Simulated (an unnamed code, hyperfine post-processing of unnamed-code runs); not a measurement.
# BaWO4: muon and muonium states, part 2 of 2

Wanted: stable muon positions in BaWO4, their energies and their couplings to electrons and nuclei. The muon is a hydrogen atom in the runs.

unnamed code; PBE.

So far. Step 3 (Start at (0.224, 0.682, 0.746), neutral cell): Nearest to the muon at the end: O 2.24 Å, O 2.24 Å, O 2.46 Å, O 2.46 Å, O 2.60 Å, O 2.60 Å. The cell keeps 1.00 μB; muon coupling A_iso 4303 MHz. Step 4 (Start at (0.555, 0.002, 0.124), cell charge +1): Nearest to the muon at the end: O 1.03 Å, O 1.54 Å, W 2.45 Å, W 2.58 Å, Ba 2.67 Å, O 2.79 Å. The second moment of the nuclear dipoles gives a zero-field width Δ of 0.019 μs⁻¹, carried by rare isotopes, so the decay isn't the Gaussian Kubo-Toyabe form.

### Step 5. Start at (0.665, 0.053, -0.012), neutral cell

Level of this step: DFT, PBE, plane-wave PAW, PAW set soft_2, collinear spin, scalar-relativistic (unnamed code).

The electron is added to the relaxed positive state, to see whether it binds there.

The input, input.yaml:

```yaml
crystal:
  lattice:
    - [-2.8333659, 2.8333659, 6.36926687]
    - [2.8333659, -2.8333659, 6.36926687]
    - [5.66673181, 5.66673181, 0.0]
  atoms:
    - { symbol: W, position: [0.0062495902, 0.0055457122, 0.0198440112] }
    - { symbol: W, position: [0.49438294, 0.4869785987, 0.4973154704] }
    - { symbol: W, position: [0.4983341051, -0.0056296614, 0.2496483928] }
    - { symbol: W, position: [-0.0093299303, 0.5046296524, 0.7626376873] }
    - { symbol: Ba, position: [0.4918439697, 0.5040880659, -0.0056411951] }
    - { symbol: Ba, position: [-0.0106904761, 0.0039326045, 0.5192330042] }
    - { symbol: Ba, position: [-0.0040660611, 0.5066433974, 0.2648220263] }
    - { symbol: Ba, position: [0.4777946005, -0.0076148206, 0.7267262565] }
    - { symbol: O, position: [0.5354462567, 0.1179801654, 0.0549717415] }
    - { symbol: O, position: [0.0178910836, 0.6382677268, 0.5866277071] }
    - { symbol: O, position: [0.5901832591, 0.741536075, 0.2016271878] }
    - { symbol: O, position: [0.0875541236, 0.2481571448, 0.7062554435] }
    - { symbol: O, position: [0.9073087437, 0.2615695182, 0.069695976] }
    - { symbol: O, position: [0.3847964182, 0.7460981719, 0.5450746934] }
    - { symbol: O, position: [0.750716675, 0.3982738287, 0.4494911913] }
    - { symbol: O, position: [0.2559061564, 0.9009378247, 0.9454377252] }
    - { symbol: O, position: [0.2459539359, 0.0945765515, 0.3050662329] }
    - { symbol: O, position: [0.7328335907, 0.6077623615, 0.8127368718] }
    - { symbol: O, position: [0.635036422, 0.007734454, 0.4251591482] }
    - { symbol: O, position: [0.1234104457, 0.5297946184, 0.9402058754] }
    - { symbol: O, position: [0.3764122337, 0.4406974315, 0.3175396129] }
    - { symbol: O, position: [0.8390178677, 0.9878421491, 0.8640982843] }
    - { symbol: O, position: [0.9872569171, 0.8753019921, 0.2003594371] }
    - { symbol: O, position: [0.4760921852, 0.3536081343, 0.6771378755] }
    - { symbol: H, position: [0.6648749477, 0.0529083031, -0.0121706574], spin: 0.8 }
magnetization:
  spin_polarized: true
kpoints:
  mp_grid: { grid: [2, 2, 2] }
scf:
  lower_state_search: "off"
  occupations: { method: fermi_dirac, width: 0.02 }
hamiltonian:
  xc: pbe
output:
  efg:
    contact_densities: true
    quadrupole_moments_barn: { Ba: 0.236, O: -0.02558 }
  forces: true
# [... lines on directions and stored grids left out ...]
relax:
  f_tol: 0.03
  max_steps: 35
```

Launch:

```bash
$ dft run input.yaml --threads 2 --pin off --max-ram 5120MiB --backend cpu --events-out ev --progress --plain --runs-dir out
```

Numbers of over 12 decimals in the logs are rounded to 6 here.

Log:

```text
[...]
Crystal: 25 atoms, lattice volume = 409.058 Å³
Basis set: ecut = 420 eV, 8031 PW (Γ), exchange–correlation on 108×108×108 points (8 copies of the dense FFT grid, shifted against one another)
Bands: 122, of which v1, the nominal top of the filled ones, is band 97 counted from 1 (96 counted from 0)
Symmetry: 1 space group operations
[...]
k-points: 8
[...]
Starting moments: Σ|m| = 0.8 μB on 1 of 25 sites
[...]
SCF iter   1: F=—  HF=-74470.820473 eV  |F-HF|=—  |Δ(HF+E_count)|=         —  Δρ=4.28e-2 (↑4.26e-2 ↓4.28e-2)  dr2=6.79e1  dr2_m=2.42e-1  M=0.056 μB ∫|m|=0.229 μB  β_m=0.30  ethr=3.10e-3  ⟨swp⟩=9.8  Hψ=10332  notcnv=0  defer=98
[...]
spin=Collinear: Kerker preconditioning applied to the charge; magnetization (m = ρ↑ − ρ↓) channel mixes plain (no charge-response kernel on spin).
[...]
- { symbol: W, position: [-0.0042865, 0.502290, 0.755803] }
    - { symbol: Ba, position: [0.498724, 0.505819, 0.00736817] }
    - { symbol: Ba, position: [-0.012818, 0.00430478, 0.508048] }
    - { symbol: Ba, position: [-0.015558, 0.510747, 0.254931] }
    - { symbol: Ba, position: [0.483014, 0.00245872, 0.744350] }
    - { symbol: O, position: [0.560663, 0.094539, 0.067011] }
    - { symbol: O, position: [0.025343, 0.632845, 0.578615] }
    - { symbol: O, position: [0.600073, 0.752232, 0.184479] }
    - { symbol: O, position: [0.090204, 0.246207, 0.699706] }
    - { symbol: O, position: [0.899094, 0.264646, 0.052423] }
    - { symbol: O, position: [0.389603, 0.758979, 0.551344] }
    - { symbol: O, position: [0.745880, 0.402732, 0.448249] }
    - { symbol: O, position: [0.258468, 0.901744, 0.945433] }
[...]
- { symbol: O, position: [0.362352, 0.467224, 0.324437] }
    - { symbol: O, position: [0.866334, 0.972444, 0.835986] }
    - { symbol: O, position: [0.980385, 0.873896, 0.185034] }
    - { symbol: O, position: [0.468435, 0.370684, 0.684200] }
    - { symbol: H, position: [0.675545, -0.020821, 0.023027] }
[key lines of the parts left out:]
SCF converged after 8 iterations
Magnetization: 1.0000 μB (97.0000 up, 96.0000 down)
Free energy (F): -74455.059205 eV
Fermi energy:    10.017796 eV
```

It took 8.5 min on 2 threads of Arm Neoverse V2, shared host; peak memory 1.3 GiB; 17 min of CPU time.

The steps of the relaxation:

```csv
step,energy less that of the first step (eV),largest force component (eV/Å)
1,0.0000,1.3009
2,-0.0582,0.6600
3,-0.1937,0.6304
4,-0.3031,0.6105
5,-0.3327,1.1543
6,-0.3728,0.1756
7,-0.3790,0.5696
8,-0.3975,0.1801
9,-0.4035,0.0971
10,-0.4118,0.1629
11,-0.4162,0.3710
12,-0.4204,0.3248
13,-0.4229,0.2463
14,-0.4250,0.0606
15,-0.4255,0.0432
16,-0.4259,0.0205
```

The atoms that moved most (Å):

```csv
atom,dx,dy,dz,length
H25,-0.040,0.439,-0.402,0.596
O22,-0.280,-0.038,0.076,0.293
W3,0.210,0.051,-0.049,0.222
O9,-0.070,0.206,0.011,0.218
O19,0.197,0.043,0.009,0.201
O11,-0.095,-0.099,0.131,0.190
O17,0.089,-0.087,-0.144,0.190
O21,0.154,-0.076,0.079,0.189
```

Final coordinates:

```
W Ba O H
1.0
    -2.83337    2.83337    6.36927
     2.83337   -2.83337    6.36927
     5.66673    5.66673    0.00000
W Ba O H
4 4 16 1
Direct
  0.00443 0.00558 0.00662
  0.48991 0.50048 0.50279
  0.48048 0.00453 0.27270
  0.99571 0.50229 0.75580
  0.49872 0.50582 0.00737
  0.98718 0.00430 0.50805
  0.98444 0.51075 0.25493
  0.48301 0.00246 0.74435
  0.56066 0.09454 0.06701
  0.02534 0.63285 0.57861
  0.60007 0.75223 0.18448
  0.09020 0.24621 0.69971
  0.89909 0.26465 0.05242
  0.38960 0.75898 0.55134
  0.74588 0.40273 0.44825
  0.25847 0.90174 0.94543
  0.21918 0.09882 0.30519
  0.73790 0.60576 0.80469
  0.62218 0.02201 0.44630
  0.12968 0.52146 0.93516
  0.36235 0.46722 0.32444
  0.86633 0.97244 0.83599
  0.98039 0.87390 0.18503
  0.46844 0.37068 0.68420
  0.67555 0.97918 0.02303
```

Nearest to the muon at the end: O 0.99 Å, O 2.06 Å, O 2.40 Å, W 2.44 Å, O 2.45 Å, W 2.57 Å. The cell keeps 1.00 μB; muon coupling A_iso 222.2 MHz.

### Step 6. The sites together

```csv
start,cell charge,energy above the lowest of this charge (eV),nearest atoms (Å),A_iso (MHz),Δ (μs⁻¹)
1,+1,0.22,"O 1.00, O 1.89",-,0.019
1,0,0.41,"O 2.24, O 2.24",4303,-
2,+1,0.00,"O 1.03, O 1.54",-,0.019
2,0,0.00,"O 0.99, O 2.06",222.2,-
```

### Step 7. What came out

* lowest site found, positive muon: O 1.03, O 1.54 Å; Δ 0.019 μs⁻¹
* lowest site found, neutral cell: O 0.99, O 2.06 Å; A_iso 222.2 MHz
* muonium site, 0.41 eV higher: O 2.24, O 2.24 Å; A_iso 4303 MHz

What this shows: The positive muon binds to one O at 1.03 Å. The lowest neutral state keeps 5 % of free muonium's measured coupling (4463 MHz, which PBE overshoots by a few per cent), so most of the spin lies away from the muon. In zero field the polarisation of the positive muon would relax on a scale of 1/Δ = 53 μs. Compact muonium, with 96 % of the free coupling, forms at a site 0.41 eV higher. Only a few starting points were tried, so a lower site may exist. The muon is held at rest: its zero-point motion, several tenths of an eV, can reorder sites and changes contact couplings. A charged cell sits in a uniform background, and the muon's images lie only 7.5 Å apart, which can shift site energies by tenths of an eV. Semilocal functionals tend to spread the electron of a neutral centre too far.

[Logs are printed without paths, hosts, clocks, repeated set-up lines and the standing remarks that a program may print on its own settings, such as how far it seeks lower states.]

[Hosts, paths, dates, database ids (printed as entryN), source tags and the programs' standing remarks are cut or masked in the printed files.]
